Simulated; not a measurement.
## Optical response of a layer of Si (model structure)

Aim: how much light one layer of Si (model structure) absorbs, and at which energies. The structure is a model built here, which may or may not match a known phase.

Calculated with an electronic-structure code; DFT, PBE, plane-wave PAW, default files, scalar-relativistic, independent-particle optical response without local fields.

This is a report of a sequence of runs, with most program output left out.

**1. The structure**

The cell holds 2 atoms: 2 Si. Its edges and angles: a = 3.494 Å, b = 3.494 Å, c = 23.896 Å, α = 90.0°, β = 90.0°, γ = 60.0°. All C replaced by Si in a single layer of C. Vacuum lies along c. The height across the vacuum is the one that the program set for its solve, not the one typed.

**2. Relaxation**

The structure was built or cut out here, so it is relaxed before any spectrum is computed.

This step: DFT, PBE, plane-wave PAW, default files, scalar-relativistic, relaxation.

input.yaml

```yaml
crystal:
  lattice:
    - [3.49375, 0.0, 0.0]
    - [1.746875, 3.02567626, 0.0]
    - [0.0, 0.0, 16.03395]
  atoms:
    - { symbol: Si, position: [0.0, 0.0, 0.49850251] }
    - { symbol: Si, position: [0.66666667, 0.66666667, 0.50149749] }
  periodic: [true, true, false]
kpoints:
  mp_grid: { grid: [9, 9, 1] }
scf:
  occupations: { method: fermi_dirac, width: 0.05 }
hamiltonian:
  xc: pbe
  pseudopotentials: { kind: paw }
output:
  forces: true
  stress: true
relax:
  f_tol: 0.02
  max_steps: 50
  cell: {}
```

Run with:

```sh
dft run input.yaml --threads 4 --pin off --max-ram 8192MiB --backend cpu --events-out ev --progress --plain --runs-dir out
```

It took 4.4 s on 4 threads of Arm Neoverse V2, shared host; peak memory 0.46 GiB.

With the open boundary the program solves in a cell lengthened to 23.9 Å along the normal; volumes below are of that cell.

Step by step:

```tsv
step	energy less that of the first step (eV)	largest force component (eV/Å)	volume (Å³)
1	0.0000	0.2731	252.60
2	-1.0687	0.2028	277.86
3	-1.4632	0.1608	301.27
4	-1.5330	0.1471	307.96
5	-1.4125	0.9788	313.46
6	-1.5429	0.0009	308.39
7	-1.5430	0.0004	309.14
8*	-1.5484	0.0005	309.14
9	-1.5484	0.0000	309.65
10*	-1.5484	0.0000	309.65
```

Relaxation steps marked * repeat the geometry before them on a plane-wave basis chosen anew for their cell, so energy and pressure can jump there. Relaxation step 5 was tried and not accepted.

The run keeps the 12 symmetry operations that it works with, so distortions that break them were not tested.

```tsv
cell as run	before	after	change
a (Å)	3.494	3.868	+10.7 %
b (Å)	3.494	3.868	+10.7 %
```

The atoms that moved most (Å, along periodic axes as changes of fractional coordinates times the final cell, across vacuum about the mean position):

```tsv
atom	dx	dy	dz	length
Si1	0.000	0.000	-0.202	0.202
Si2	0.000	0.000	0.202	0.202
```

The relaxed structure:

```xyz
2
Lattice="3.8682 0.0000 0.0000 1.9341 3.3499 0.0000 0.0000 0.0000 23.8960" Properties=species:S:1:pos:R:3
Si    0.0000    0.0000    7.7905
Si    3.8682    2.2333    8.2434
```

**3. Ground state and bands**

First the ground state: is it a metal or has it a gap?

This step: DFT, PBE, plane-wave PAW, default files, scalar-relativistic, ground state.

The cell differs from the one that the last finished run ended in (c 23.896 → 15.450 Å).

input.yaml

```yaml
crystal:
  lattice:
    - [3.868177995, 0.0, 0.0]
    - [1.9340889975, 3.34994041, 0.0]
    - [0.0, 0.0, 15.45]
  atoms:
    - { symbol: Si, position: [0.0, 0.0, 0.4853421531] }
    - { symbol: Si, position: [0.6666666667, 0.6666666667, 0.5146578469] }
kpoints:
  mp_grid: { grid: [8, 8, 1] }
  band_path:
    path:
      - [0.0, 0.0, 0.0]
      - [0.0, -0.5, 0.0]
      - [0.33333333, -0.33333333, 0.0]
      - [0.0, 0.0, 0.0]
    npoints: 20
scf:
  occupations: { method: fermi_dirac, width: 0.05 }
  n_extra_bands: 6
hamiltonian:
  xc: pbe
  pseudopotentials: { kind: paw }
output:
  forces: true
  stress: true
  populations: true
  write_bands: true
  write_density: true
  write_potential: true
  elf: true
  volumetric_format: npy
```

Elapsed: 1 s, on 4 threads; peak memory 0.39 GiB.

This step gave:

| Quantity | Value |
| --- | --- |
| free energy | -1270.3396 eV |
| Fermi energy | -2.394 eV |
| electrons | 8 |
| symmetry operations | 12 |
| gap on the path | 0 eV |

There are states at the Fermi level within the smearing, so the occupations stay smeared and the carriers get a Drude term.

The electronic bands at the labelled points (eV, zero at the Fermi level; # counts the bands kept):

```tsv
point	#1	#2	#3	#4	#5	#6	#7	#8
Γ	-11.06	-3.14	-1.24	-1.24	1.88	2.59	2.99	2.99
halfway	-10.35	-4.46	-2.37	-2.07	1.69	2.68	4.36	5.18
M	-8.84	-7.18	-2.62	-1.00	0.65	1.12	5.58	6.44
halfway	-8.59	-7.23	-3.70	-0.71	0.58	2.86	4.78	6.15
K	-7.82	-7.82	-4.45	0.02	0.02	4.03	5.67	6.11
halfway	-10.11	-4.84	-2.78	-2.14	2.41	3.36	3.52	4.49
Γ	-11.06	-3.14	-1.24	-1.24	1.88	2.59	2.99	2.99
```

Electrostatic potential energy in the ca plane at fractional y = 0.667, with atoms of Si within 0.2 Å of it. With pseudopotentials it is smooth inside the atoms' cores, unlike the true potential.

Values in eV, 6 rows by 16 columns, each cell a mean:
```
  2   2   2   2   2   2   1  -6 -14  -2   2   2   2   2   2   2
  2   2   2   2   2   2   1 -16 -25  -8   2   2   2   2   2   2
  2   2   2   2   2   2   1 -14 -25  -6   2   2   2   2   2   2
  2   2   2   2   2   2   1  -4  -8   0   2   2   2   2   2   2
  2   2   2   2   2   2   1  -4  -3   1   2   2   2   2   2   2
  2   2   2   2   2   2   1  -4  -3   1   2   2   2   2   2   2
```
Atoms in or near the plane, at fractional coordinates: Si at (0.51, 0.67).

Valence density in the ca plane at fractional y = 0.667, with atoms of Si within 0.2 Å of it. It is the smooth field of the valence electrons, not physical close to the nuclei.

Ten even steps from '0' (0.00 e/Å³) to '9' (0.44 e/Å³), each cell a mean:
```
00000000000000000013589853100000000000000000
00000000000000000013699875200000000000000000
00000000000000000013664476310000000000000000
00000000000000000013652266310000000000000000
00000000000000000013675576210000000000000000
00000000000000000013699974200000000000000000
00000000000000000013578752100000000000000000
00000000000000000012466531000000000000000000
00000000000000000012455421000000000000000000
00000000000000000012455421000000000000000000
00000000000000000012466532000000000000000000
```
Atoms in or near the plane, at fractional coordinates: Si at (0.51, 0.67).

**4. Spectrum**

The spectrum is a sum over vertical transitions between filled and empty bands at the fixed density, so many empty bands are needed.

This step: DFT, PBE, plane-wave PAW, default files, scalar-relativistic, independent-particle optical response without local fields.

input.yaml, the sections that differ from step 3:

```yaml
kpoints:
  mp_grid: { grid: [11, 11, 1] }
scf:
  occupations: { method: fermi_dirac, width: 0.1 }
output:
  optics:
    e_range: [0, 12]
    de: 0.05
    sigma: 0.05
    drude_damping: 0.1
    nscf_kmesh: { grid: [18, 18, 1] }
    bands: { spectra_wanted_up_to: 12 }
# crystal, hamiltonian: as in step 3
```

It took 12 s on 4 threads; peak memory 1.1 GiB; 47 s of CPU time.

Numbers from this step:

- strongest absorbance peak: 3.834 eV
- peak absorbance: 31.16 %
- bands summed: 41
- spectra valid up to: 19.41 eV
- program's estimate of the k-sum error in Im epsilon: 0.11 %
- electrons in the f-sum: 7.083

The absorbance of the free sheet, E ∥ x or y has structure finer than the step of the table below, so its rows give means over 0.5 eV, whole bins alone (the curve runs from 0.3 to 12 eV). Peaks (eV: height): 1.65: 11.4, 3.85: 30.9.

Table of absorbance of the free sheet, E ∥ x or y by photon energy; means over each step:

```tsv
photon energy (eV)	absorbance of the free sheet, E ∥ x or y (%)
1.0	3.45
1.5	7.36
2.0	3.77
2.5	1.54
3.0	1.50
3.5	8.34
4.0	21.3
4.5	12.6
5.0	8.18
5.5	5.76
6.0	4.40
6.5	3.87
7.0	2.58
7.5	2.10
8.0	1.70
8.5	1.41
9.0	1.12
9.5	1.09
10.0	1.04
10.5	0.851
11.0	0.700
11.5	0.824
```

The Im polarisability per area, E ∥ x or y has structure finer than the step of the table below, so its rows give means over 0.5 eV, whole bins alone (the curve runs from 0.3 to 12 eV). Peaks (eV: height): 1.65: 12.3, 3.85: 19.2.

The Im polarisability per area, E ∥ x or y by photon energy; means over each step:

```tsv
photon energy (eV)	Im polarisability per area, E ∥ x or y (Å)
1.0	5.62
1.5	8.25
2.0	3.20
2.5	0.999
3.0	0.788
3.5	4.30
4.0	11.5
4.5	5.12
5.0	2.83
5.5	1.76
6.0	1.21
6.5	0.979
7.0	0.596
7.5	0.450
8.0	0.339
8.5	0.266
9.0	0.198
9.5	0.182
10.0	0.166
10.5	0.129
11.0	0.101
11.5	0.113
```

Table of Re polarisability per area, E ∥ x or y by photon energy:

photon energy (eV), Re polarisability per area, E ∥ x or y (Å) and a bar from the least value:
```
     0.50        4.5 ##################
     0.75        4.6 ##################
     1.00        4.6 ##################
     1.25        4.7 ##################
     1.50        4.6 ##################
     1.75       -3.6 ##
     2.00       -1.6 ######
     2.25       -0.2 #########
     2.50        0.9 ###########
     2.75        2.0 #############
     3.00        3.5 ################
     3.25        4.9 ##################
     3.50        7.8 ########################
     3.75       11.0 ##############################
     4.00       -4.7 
     4.25       -2.9 ###
     4.50       -3.9 #
     4.75       -3.6 ##
     5.00       -3.3 ###
     5.25       -3.0 ###
     5.50       -2.7 ####
     5.75       -2.4 ####
     6.00       -2.1 #####
     6.25       -1.9 #####
     6.50       -2.0 #####
     6.75       -1.8 #####
     7.00       -1.6 ######
     7.25       -1.5 ######
     7.50       -1.4 ######
     7.75       -1.3 ######
     8.00       -1.1 #######
     8.25       -1.1 #######
     8.50       -1.0 #######
     8.75       -1.0 #######
     9.00       -0.9 #######
     9.25       -0.8 #######
     9.50       -0.8 #######
     9.75       -0.7 ########
    10.00       -0.7 ########
    10.25       -0.7 ########
    10.50       -0.6 ########
    10.75       -0.6 ########
    11.00       -0.5 ########
    11.25       -0.5 ########
    11.50       -0.5 ########
    11.75       -0.5 ########
    12.00       -0.5 ########
```

**5. Summary of results**

| Quantity | Value |
| --- | --- |
| gap on the path | 0 eV |
| strongest absorbance peak | 3.83 eV |
| peak absorbance | 31.2 % |

In words: At this level (PBE, independent particles) the Si sheet is metallic or nearly so and absorbs 2.1 % of green light at normal incidence. In the base run the highest peak of the absorbance, the carriers’ rise at the lowest energies apart, is 31.2 % of normally incident light, at 3.83 eV (E ∥ x, up to 12 eV). The carriers' damping of 0.1 eV is typed, not computed; it shapes the response at the lowest energies. In the base run the cell is 15.4 Å high, and the in-plane polarisability is (ε − 1) times that height over 4π; a run in another cell uses its own height. The bands touch at points that the ground state's mesh misses, so this is a semimetal, and its carriers come from the smearing. The Fermi-Dirac width of 0.1 eV acts as an electron temperature of 1200 K in the carriers' term.

[Logs are printed without paths, hosts, clocks, repeated set-up lines and the standing remarks that a program may print on its own settings, such as how far it seeks lower states.]

[Hosts, paths, dates, database ids (printed as entryN), source tags and the programs' standing remarks are cut or masked in the printed files.]
